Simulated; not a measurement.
# The substitutional impurity Ba_Al in AlN (F-43m) at charge +1, part 2 of 2

One charge state (+1) of a substitutional impurity in AlN (F-43m), run in a cell of 54 host atoms with 1 Al taken out and 1 Ba put in.

Plane-wave PAW DFT, r2SCAN; relaxation and single points of a defect supercell at fixed charge in a uniform background.

So far: Starting point; Relaxation, r2SCAN.

### Step 3. Levels and charges at this geometry

Level of this step: plane-wave PAW DFT, r2SCAN; single point of a charged defect supercell on the structure relaxed with r2SCAN; PAW set soft_1.

The relaxed structure is kept and the sampling changed to a 2×2×2 shifted mesh. This run also reports how far each state near the gap is spread, and the spin density at the nuclei.

The sampling is now a 2×2×2 shifted mesh.

Contents of qp1_M2.point/input.yaml:

```yaml
crystal:
  checkpoint: "../qp1_M2.relax.run"
  host: checkpoint
total_charge: 1
basis:
  ecutwfc: 500
  xc_grid: 2
hamiltonian:
  xc: r2scan
  pseudopotentials: { kind: paw, paw: { folder: soft_1 } }
kpoints:
  mp_grid: { grid: [2, 2, 2], shift: [0.5, 0.5, 0.5] }
magnetization:
  spin_polarized: true
  initial_magnetization: 2
  spin_locking: { lock_magnetization: hard }
scf:
  occupations: { method: fermi_dirac, width: 0.01 }
  max_iter: 60
output:
  forces: true
  eigenvalues: true
  charged_corrections:
    epsilon: 4.64
    static_epsilon: 8.51
    defect_position: [0.333333, 0.666667, 0.666667]
  eigenstates: { localisation: true }
  populations: true
  efg: {}
  band_densities: [{ bands: [v1, v1] }, { bands: [c1, c1] }]
  write_density: true
  write_potential: true
  volumetric_format: npy
  elf: true
checkpoint:
  read: "../qp1_M2.relax.run"
  write: "../qp1_M2.point.run"
  compress: false
  write_wavefunctions: false
  write_every: 100000
```

Command:

```bash
$ dft run input.yaml --threads 4 --pin off --max-ram 7536MiB --backend cpu --events-out ev --progress --plain --runs-dir out
```

Numbers of over 12 decimals in the logs are rounded to 6 here.

Output:

```text
[...]
crystal.checkpoint: the structure is that of <dir>, a `relax` run, at its step 8: its result, under r2scan at a charge of 1 e; 54 atoms read, 0 with a starting moment; crystal.structure_sha256 for this input is
Ba: output.efg is read without spin–orbit coupling, which moves field gradients at and beside such atoms by some per cent and up to a factor of two; PAW files take it under magnetization.noncollinear and magnetization.spin_orbit
[...]
Crystal: 54 atoms, lattice volume = 563.102 Å³
Basis set: ecut = 500 eV, 14331 PW (Γ), exchange–correlation on 144×144×144 points (8 copies of the dense FFT grid, shifted against one another)
Bands: 166, of which v1, the nominal top of the filled ones, is band 111 counted from 1 (110 counted from 0)
Symmetry: 1 space group operations
[...]
k-points: 4 of 8 (time reversal used)
[...]
Stability of the state it starts from, as read at its close in the collinear treatment: not read, because the mixer in use, unlike msr1, does not test its closes by its own steps (another_mixer); its run was given moments
Starting moments: Σ|m| = 2 μB on 54 of 54 sites; this step starts from the density that it was given
[...]
SCF iter  14: F=-30491.812976 eV  HF=-30491.812976 eV  |F-HF|=8.21e-9  |Δ(HF+E_count)|=   1.93e-8  Δρ=2.02e-6 (↑1.86e-6 ↓2.02e-6)  dr2=4.78e-8  dr2_τ=5.99e-10  dr2_m=4.00e-10  M=2.000 μB ∫|m|=2.216 μB  ethr=4.50e-11  ⟨swp⟩=14.9  Hψ=9147  notcnv=0
SCF 1 converged in 14 iterations: F = -30491.812976 eV  dr2 = 4.78e-8
[...]
this state was not tested for a lower state beside it, because the mixer in use, unlike msr1, does not test its closes by its own steps (another_mixer; see scf.mixing.algorithm and scf.lower_state_search)
SCF converged after 14 iterations
Magnetization: 2.0000 μB (112.0000 up, 110.0000 down)
Absolute magnetization: 2.2180 μB (∫|ρ↑−ρ↓|, with the PAW one-centre terms)
[...]
Per-site moments (μB) at R_I (Å): [(2.9392484360982782e-5, 0.778155), (-0.000415672, 0.779232), (-2.69057765915034e-6, 0.779722), [... 51 left out ...]
Free energy (F): -30491.812976 eV
[...]
Internal energy: -30491.812974 eV  (E = F + TS)
E sigma→0 (E₀):  -30491.812975 eV
Entropy (-TS):   -0.000001 eV (-0.000 meV/atom)
Fermi energy:    8.573516 (↑ 9.871213, ↓ 8.573516) eV
[...]
--- Forces (eV/Å), atoms counted from 1 ---
  atom   1  Al     0.00415618     0.07388200     0.07334495
  atom   2  N     -0.00810520    -0.02990447    -0.04404503
  [... 15 atoms left out ...]
  atom  18  N     -0.17029874    -0.00807335    -0.38457519
  [... 2 atoms left out ...]
  atom  21  Al     0.13654061     0.08646080     0.06661104
  [... 1 atom left out ...]
  atom  23  Al    -0.12333889     0.35928243    -0.10974935
  [... 6 atoms left out ...]
  atom  30  N     -0.00589557    -0.16217950    -0.39782874
  [... 2 atoms left out ...]
  atom  33  Al    -0.00573207    -0.00486499     0.04604298
  atom  34  N     -0.12521750    -0.14329106    -0.06002365
  atom  35  Ba     0.26840410     0.27285796     0.64119090
  atom  36  N     -0.20822141    -0.21075539    -0.22981108
  [... 14 atoms left out ...]
  atom  51  Al     0.07880960     0.13843483     0.06880053
  [... 1 atom left out ...]
  atom  53  Al     0.35549564    -0.13242012    -0.10390917
  [... 1 atom left out ...]
  max |Σ_I F_I| component: 2.90e-2 eV/Å
--- PAW observables at the nuclei: V_zz in 10²¹ V/m², potentials from the cell's mean, atoms counted from 1 ---
  [... 34 lines on atoms farther from the defect left out ...]
  atom  18  N  V_zz =    +3.146979   η = 0.0688   by run symmetry: allowed
            electrostatic potential = -517.161353 V   contact ρ = 1413.424484 e/Å³   contact ρ_s (e/Å³): all electrons +0.495376, valence +1.038516
  [... 4 lines on atoms farther from the defect left out ...]
  atom  21  Al V_zz =    +1.272812   η = 0.6977   by run symmetry: allowed
[...]
atom  23  Al V_zz =    +1.564254   η = 0.9673   by run symmetry: allowed
[...]
atom  30  N  V_zz =    +2.823736   η = 0.0714   by run symmetry: allowed
[...]
atom  33  Al V_zz =    +1.046626   η = 0.7160   by run symmetry: allowed
[...]
atom  34  N  V_zz =    -2.627382   η = 0.0250   by run symmetry: allowed
[...]
atom  35  Ba V_zz =    -8.727672   η = 0.2597   by run symmetry: allowed
[...]
atom  36  N  V_zz =    +4.539106   η = 0.0346   by run symmetry: allowed
[...]
atom  51  Al V_zz =    +1.266121   η = 0.7478   by run symmetry: allowed
[...]
atom  53  Al V_zz =    +1.566921   η = 0.9556   by run symmetry: allowed
[...]
--- Charged-cell corrections in eV (Makov–Payne, q = +1.000 e, ε = 4.640 of the electrons, 8.510 with the ions) ---
[...]
E_corr1          = +0.542727  (monopole, q²α_M/2εL)
  F Makov-Payne    = n/a  (the rows are of the electrons' constant alone; dft place-levels tells what screens the charge)
[...]
--- Band table (eV; the first three rows and the last of 8) ---
[...]
[... further k-points left out ...]
--- Löwdin populations: 54 sites ---
  site symbol       q [e]    m [muB]
     0     Al      1.8747     0.0003
     1      N      6.0369    -0.0005
  [... 15 atoms left out ...]
    17      N      5.9965     0.5062
  [... 2 atoms left out ...]
    20     Al      1.9107    -0.0013
  [... 1 atom left out ...]
    22     Al      1.9166    -0.0166
  [... 6 atoms left out ...]
    29      N      6.0063     0.4847
  [... 2 atoms left out ...]
    32     Al      1.9183    -0.0004
    33      N      6.1748     0.0571
    34     Ba      7.7185     0.1114
    35      N      5.9439     0.5755
  [... 14 atoms left out ...]
    50     Al      1.9104    -0.0014
  [... 1 atom left out ...]
    52     Al      1.9164    -0.0165
  [... 1 atom left out ...]
  spilling = 0.009100 (of n_electrons = 222.000000)
--- Band densities, each state counted as filled ---
  window                                       electrons  max residual (eV)  cut levels
  bands: [v1, v1]                    1.000000 + 1.000000             9.9e-5           0
  bands: [c1, c1]                    1.000000 + 1.000000             8.3e-5           0
```

Elapsed: 2.2 min, on 4 threads of Arm Neoverse V1, shared host; peak memory 3 GiB; 8.4 min of CPU time.

Under r2SCAN at a 2×2×2 shifted mesh the largest force component on this structure is 0.64 eV/Å, so it isn't at rest in these settings.

States next to the filling edge at the first k-point, on the run's own zero (eigenstates.tsv). The participation number counts the atoms that a state is spread over, of 54; bands count from 0.

```csv
spin,band,energy (eV),occupation,participation,largest share on,share
down,104,6.928,1.00,26.0,N32,0.08
down,105,6.984,1.00,24.6,N42,0.08
down,106,7.064,1.00,31.8,N32,0.05
down,107,7.120,1.00,32.2,N40,0.05
down,108,7.511,1.00,6.5,N34,0.26
down,109,8.067,1.00,6.3,N34,0.34
down,110,8.800,0.00,3.4,N36,0.52
down,111,8.972,0.00,5.2,N18,0.30
down,112,12.243,0.00,47.9,Ba35,0.04
down,113,12.365,0.00,47.8,Al11,0.03
down,114,12.403,0.00,44.8,Al11,0.04
up,106,6.861,1.00,28.8,N34,0.08
up,107,7.028,1.00,27.9,N40,0.07
up,108,7.074,1.00,26.0,N40,0.08
up,109,7.287,1.00,5.9,N36,0.36
up,110,7.679,1.00,6.6,N30,0.26
up,111,7.842,1.00,3.2,N34,0.54
up,112,12.191,0.00,45.4,Ba35,0.06
up,113,12.337,0.00,47.6,Ba35,0.04
up,114,12.364,0.00,45.0,Al11,0.04
up,115,12.467,0.00,47.3,Al31,0.03
up,116,12.965,0.00,37.6,Ba35,0.09
```

Under r2SCAN at the first k-point of a 2×2×2 shifted mesh, the highest filled state is spin down, spread over 6 of 54 atoms, and the lowest empty one, 0.73 eV above it, is spin down, spread over 3 of 54 atoms.

Löwdin populations of the atoms near the centre, and their excess over far atoms of the same element, which can also hold differences between inequivalent host sites (the log counts sites from 0):

| atom | distance from the centre (Å) | electrons | excess |
| --- | --- | --- | --- |
| Ba35 | 0.25 | 7.718 | - |
| N34 | 2.11 | 6.175 | 0.136 |
| N36 | 2.36 | 5.944 | -0.095 |
| N30 | 2.38 | 6.006 | -0.033 |
| N18 | 2.38 | 5.996 | -0.043 |
| Al21 | 3.10 | 1.911 | 0.040 |
| Al33 | 3.10 | 1.918 | 0.047 |
| Al51 | 3.10 | 1.910 | 0.040 |

The largest moments in the atoms' spheres: N36 0.41, N18 0.36, N30 0.34, Ba35 0.11, N42 0.09, N54 0.07 μB.

Isotropic hyperfine couplings from the contact spin densities (Fermi contact term with core polarisation, no dipolar part), the largest:

```
atom  isotope  distance from the centre (Å)  contact spin density (e/Å³)  A (MHz)
Ba35    137Ba                          0.25                         4.09    151.4
 N36      14N                          2.36                        0.593     14.2
 N18      14N                          2.38                        0.495     11.9
 N30      14N                          2.38                        0.470     11.3
Al31     27Al                          3.21                       -0.105     -9.1
Al13     27Al                          3.21                      -0.0923     -8.0
Al25     27Al                          3.21                      -0.0901     -7.8
Al23     27Al                          3.18                      -0.0783     -6.8
Al53     27Al                          3.18                      -0.0777     -6.7
 Al5     27Al                          3.19                      -0.0735     -6.3
```

Spin density in the ac plane at fractional y = 0.667, through the centre, with atoms of Al and Ba within 0.45 Å of it.

Ten even steps from '_' (-0.007 e/Å³) to '@' (0.058 e/Å³), each cell a mean:
```
__................____________............__________
____..............______....____....__....______..__
____......__........____......____....__....__......
__..----..__......--==::........__............__....
..--##**::__::::__::##@@++......__..::::..::........
__..**##--__::--::__--@@@@--______..::--..::::..____
____::==::__--==----::--++==..____....::....::::..__
____......::++++--==**==::::..____........__........
....____..::==**--::**##--....____........____......
....____....::==--..::++--....____..........____....
..............::::....::::..........................
....................................................
......................::......__....................
........................::....__....................
....................................................
....................................................
....................................................
....................................................
....................................................
................__........................__........
....................................................
....................................................
....................................................
....................__........................____..
```
Columns run along a (9.3 Å), rows up along c (9.3 Å). Atoms in or near the plane, at fractional coordinates: Al at (0.99, 0.01), Al at (0.00, 0.33), Al at (0.99, 0.66), Al at (0.33, 0.01), Al at (0.33, 0.33), Ba at (0.32, 0.70), Al at (0.67, 0.00), Al at (0.67, 0.33), Al at (0.68, 0.66).

ELF in the ac plane at fractional y = 0.667, through the centre, with atoms of Al and Ba within 0.45 Å of it. It is the smooth field of the valence electrons, not physical close to the nuclei.

Values, 13 rows by 16 columns, each cell a mean:
```
0.16 0.15 0.27 0.28 0.15 0.10 0.21 0.24 0.24 0.16 0.10 0.13 0.19 0.24 0.18 0.15
0.74 0.54 0.15 0.27 0.25 0.28 0.70 0.71 0.37 0.12 0.46 0.76 0.69 0.32 0.12 0.49
0.76 0.69 0.27 0.68 0.79 0.54 0.39 0.72 0.76 0.38 0.37 0.78 0.79 0.75 0.34 0.39
0.39 0.63 0.28 0.64 0.29 0.29 0.59 0.37 0.66 0.52 0.07 0.47 0.78 0.80 0.57 0.06
0.05 0.16 0.15 0.44 0.70 0.36 0.74 0.56 0.19 0.20 0.05 0.06 0.30 0.51 0.39 0.05
0.54 0.57 0.33 0.10 0.29 0.47 0.50 0.35 0.08 0.11 0.41 0.56 0.49 0.24 0.11 0.28
0.75 0.81 0.75 0.44 0.15 0.40 0.57 0.56 0.42 0.18 0.50 0.79 0.80 0.69 0.29 0.32
0.54 0.80 0.80 0.77 0.20 0.33 0.77 0.80 0.80 0.38 0.19 0.69 0.80 0.81 0.63 0.10
0.09 0.40 0.64 0.63 0.17 0.07 0.27 0.65 0.70 0.41 0.05 0.14 0.53 0.65 0.55 0.05
0.29 0.29 0.21 0.15 0.15 0.28 0.31 0.26 0.23 0.17 0.20 0.32 0.29 0.19 0.15 0.16
0.74 0.80 0.65 0.28 0.23 0.67 0.81 0.73 0.39 0.13 0.50 0.80 0.78 0.55 0.18 0.34
0.68 0.80 0.80 0.71 0.18 0.48 0.80 0.79 0.78 0.33 0.33 0.77 0.79 0.81 0.50 0.16
0.17 0.64 0.75 0.74 0.19 0.09 0.40 0.72 0.75 0.40 0.06 0.31 0.71 0.75 0.51 0.05
```
Columns run along a (9.3 Å), rows up along c (9.3 Å). Atoms in or near the plane, at fractional coordinates: Al at (0.99, 0.01), Al at (0.00, 0.33), Al at (0.99, 0.66), Al at (0.33, 0.01), Al at (0.33, 0.33), Ba at (0.32, 0.70), Al at (0.67, 0.00), Al at (0.67, 0.33), Al at (0.68, 0.66).

Electrostatic potential energy in the ac plane at fractional y = 0.667, through the centre, with atoms of Al and Ba within 0.45 Å of it. With pseudopotentials it is smooth inside the atoms' cores, unlike the true potential.

Ten even steps from '_' (-23 eV) to '@' (17 eV), each cell a mean:
```
%%++==**%%%%**==++%%++==##%%##++++%%%%==++##%%**==**
======**##%%##**======++##%%%%##++======++##%%%%##++
******############******##%%%%%%##**++++**##%%%%%%##
##########********########%%%%%%%%%%##**##%%%%%%%%%%
########**--....--**##################++==######**##
++######**..______..++########++==++****==++**++====
++++####**::________..**####**==++**++++**##**==++##
@@++++####++__________--######==**@@%%++++####++++@@
@@**==**####==________::**####++==##@@**==####**==##
++====**######++::__..==**######++==++====**####**==
++++**####%%####**++++**####%%%%##**++++++####%%####
####**##%%%%############%%%%%%##%%%%##**####%%####%%
####++++######**##########%%##****####++==######**##
++**++==**##++====**##****##**====++****==++##++====
++++****##**==++**++++****##**==****++******##++==**
@@**++##%%##==**@@@@++++####**==%%@@##==**%%##++++@@
@@##==**####**==##@@**==##%%##++++%%%%++++##%%##==**
======++##%%##**==++====**%%%%##++==++==++##%%##**==
**++++**##%%%%####++++**##%%%%%%##**++++**##%%%%####
########%%################%%%%%%%%%%##**############
####++++####**++**##**==**####****####++==####**++**
++**++==****======++**====****======****==++**======
**==****##**==**%%**==****##++==****==++**##**==**%%
@@++++##%%##++**@@@@++++##%%**==%%@@##==**%%##++++@@
```
Columns run along a (9.3 Å; values clipped at the 3rd and 97th percentile), rows up along c (9.3 Å). Atoms in or near the plane, at fractional coordinates: Al at (0.99, 0.01), Al at (0.00, 0.33), Al at (0.99, 0.66), Al at (0.33, 0.01), Al at (0.33, 0.33), Ba at (0.32, 0.70), Al at (0.67, 0.00), Al at (0.67, 0.33), Al at (0.68, 0.66).

From the caveats of place-levels on the r2SCAN run of this state at a 2×2×2 shifted mesh, each cut to its opening words:

- charge +1 (2 μB): its alignment with the host at atomic sites is doubtful: the mean over the far sites moves by +0.1562 eV from their farther parts to their nearer, more than [...]
- charge +1 (2 μB): the host's ions (past the first shell or, of a walk that freed a part, those that it held) aren't shown at rest: they stand up to 0.120 Å off their sites, 3.07 [...]
- charge +1 (2 μB): flagged: stability check not made

### Step 4. What came out

| Quantity | Value |
| --- | --- |
| charge | +1 |
| total moment | 2.00 μB, locked in the input |
| energy gained in the first finished relaxation of this state as set up | 10.27 eV, from the randomly displaced start |
| largest displacement from the ideal sites | 0.49 Å |
| neighbours of Ba35 | N 2.29, N 2.29, N 2.35, N 2.35, Al 3.00, Al 3.00, Al 3.06 Å |
| correction by place-levels, image charge and alignment (r2SCAN) | 0.78 eV |
| move of Ba35 off its site | 0.24 Å |
| highest filled state at the first k-point | spin down, spread over 6 of 54 atoms |
| lowest empty state at the first k-point | 0.73 eV above it, spin down, spread over 3 of 54 atoms |
| largest moment in an atom's sphere | 0.41 μB on N36 |

What this shows: At charge +1 the cell relaxes by 10.27 eV from its start (a figure that depends in part on that start) in its first finished relaxation; after the last one (r2SCAN) atoms stand up to 0.49 Å from the ideal sites; at the first k-point the highest filled state is spread over 6 of 54 atoms and the lowest empty one lies 0.73 eV above it. place-levels (r2SCAN) holds charge +1 at 2 μB (lowest) and 0 μB (0.27 eV over the lowest), and puts (+1/0) at 1.06 eV above the valence top, with a gap of 3.92 eV. The energy fell by 10.274 eV from the randomly displaced start; against the sites as typed, N18 ends farthest off, by 0.49 Å, once the mean shift is taken out. Against a neutral run at the same places, place-levels reads the difference in charge as narrow (1.21 Å where it is widest against the cell, wide from 1.31 Å); the carrier so read can be that of either run. Limits: r2SCAN makes the gap too small and tends to spread out bound carriers; spin–orbit coupling, which can matter with heavy atoms, is left out; force components of up to 0.64 eV/Å remain in a run at the final settings.

[Logs are printed without paths, hosts, clocks, repeated set-up lines and the standing remarks that a program may print on its own settings, such as how far it seeks lower states.]

[Hosts, paths, dates, database ids (printed as entryN), source tags and the programs' standing remarks are cut or masked in the printed files.]

[A defect's name tells the site on which it was built; relaxed atoms can leave that site.]

[For some hosts the program warned that the k-mesh of the response run may be too coarse for force constants and the static dielectric constant; such warnings are not shown here.]
